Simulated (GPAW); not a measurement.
# Calculated records

```cif
data_bao
_symmetry_space_group_name_H-M 'P6_3/mmc'
_symmetry_Int_Tables_number 194
_cell_length_a 3.8186
_cell_length_b 3.8186
_cell_length_c 6.6542
_cell_angle_alpha 90.000
_cell_angle_beta 90.000
_cell_angle_gamma 120.000
_cell_volume 84.03
loop_
_atom_site_label
_atom_site_type_symbol
_atom_site_symmetry_multiplicity
_atom_site_Wyckoff_symbol
_atom_site_fract_x
_atom_site_fract_y
_atom_site_fract_z
_atom_site_occupancy
Ba1 Ba 2 c 0.33333 0.66667 0.25000 1
O1 O 2 a 0.00000 0.00000 0.50000 1
_calc_subject 'How the form of the self-energy moves the gap of BaO (P6_3/mmc)'
_calc_method 'DFT, LDA, plane waves, PAW (and 3 further levels or steps)'
_calc_program 'GPAW 26.7.0'
_calc_settings_of_one_run 'cutoff 600 eV, GPAW PAW setups 1.2.1 data release, 3×3×2 k-mesh, nbands 396'
_calc_cost '6 runs, 5.4 min in all on 4 MPI ranks of Arm Neoverse V2, shared host (the runs of this entry)'
_calc_notes 'The cell and positions are those that the Materials Project relaxed with its own functionals (PBE, PBE+U or r2SCAN), kept fixed. This is not the form that BaO usually takes at ambient conditions. Limits: no spin-orbit coupling. Bands and cutoff are finite, so the gap is not at the basis limit. The miss can reach some tenths of an eV and take either sign; the mesh is an error of its own. The program warns of a poor linear fit in the extrapolation of some level, so the extrapolated values are rough. The 3×3×2 mesh is coarse for this cell, which bears on the long-range parts of exchange and screening.'
_calc_g0w0_godby_needs_plasmon_pole '3.684 eV'
_calc_one_shot_hse06 '4.437 eV'
_calc_g0w0_extrapolated_in_the_cutoff '3.943 eV'
_calc_one_shot_pbe0 '5.156 eV'
_calc_g0w0_full_frequency_hilbert_transform '3.705 eV'
_calc_known_limits 'not at the basis limit; no spin-orbit coupling; coarse k mesh'
```

[Paths, hosts, dates, memory and timing lines, banners, echoed tables and standing remarks are left out of the program output.]

[Logs are printed without paths, hosts, clocks, repeated set-up lines and the standing remarks that a program may print on its own settings, such as how far it seeks lower states.]

[Runs of the session that timed out or met a known fault of the program may be left out.]

[Hosts, paths, dates, database ids (printed as entryN), source tags and the programs' standing remarks are cut or masked in the printed files.]
